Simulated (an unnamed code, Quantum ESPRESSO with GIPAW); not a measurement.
# From a shielding tensor to span, skew and asymmetry: 19F in NaHF2

A GIPAW calculation (PBE, plane-wave PAW, Quantum ESPRESSO with GIPAW in a patched development version; no macroscopic shape term) gives this shielding tensor, in ppm and Cartesian axes, for one F site of NaHF2 (atom 2; bound to H and 3 Na; site symmetry 3m):

```
    316.65        0.00        0.00
      0.00      316.65        0.00
      0.00        0.00      434.55
```

The cell is the R-3m form of a database entry, hydrogen atoms relaxed, static and at 0 K.

**Task.** Find the isotropic shielding, the principal values, span and skew, and the reduced anisotropy and asymmetry.

1. The isotropic value is a third of the trace: (316.65 + 316.65 + 434.55) / 3 = 355.9 ppm.

2. Line positions depend to first order on the symmetric part alone, (σ + σᵀ)/2, which here differs from the tensor by rounding at most. Less the isotropic value it is

```
    -39.30        0.00        0.00
      0.00      -39.30        0.00
      0.00        0.00       78.60
```

3. For this traceless matrix D, let p = tr(D²)/6 = 1544 and q = det(D)/2 = 60698. With φ = arccos(q / p^(3/2)) / 3 = 0.00°, the eigenvalues are 2√p cos(φ + 120°·m): 78.6, -39.3 and -39.3. So σ11 = 316.6, σ22 = 316.6 and σ33 = 434.6 ppm.

4. Span Ω = σ33 − σ11 = 117.9 ppm. Skew κ = 3(σ_iso − σ22)/Ω = 1.00.

5. In the Haeberlen order, zz is the value farthest from σ_iso (434.6), yy the nearest (316.6). The reduced anisotropy is σ_zz − σ_iso = 78.6 ppm and η = (σ_yy − σ_xx)/(σ_zz − σ_iso) = 0.00. η = 0 and κ = ±1 follow from the axis through the site.

6. From the shielding alone, a static powder pattern of a rigid site is 117.9 ppm wide, with its peak 117.9 ppm from the most shielded edge; dipolar couplings among these abundant spins would blur it.

Measured cost of this study's runs, whether or not they are used above (PBE+D3(BJ), NaHF2, 4 atoms, k-mesh 6×6×6, cutoff 75 Ry), all on 2 MPI ranks of Intel Xeon Platinum 8259CL at 2.50GHz (Skylake/Cascade Lake), shared host:

| program | run | wall time |
| --- | --- | --- |
| Quantum ESPRESSO's pw.x | SCF | 34 s |
| Quantum ESPRESSO's gipaw.x | NMR shieldings | 9 min |

Each time is that of one step. Some steps read the files of earlier runs, which need not all be listed here.

[Banner, clock, file and message-heading lines were taken out of the pw.x and gipaw.x logs.]

[Logs are printed without paths, hosts, clocks, repeated set-up lines and the standing remarks that a program may print on its own settings, such as how far it seeks lower states.]

[Hosts, paths, dates, database ids (printed as entryN), source tags and the programs' standing remarks are cut or masked in the printed files.]

[This study's Quantum ESPRESSO runs used a patched development version (8.0dev).]
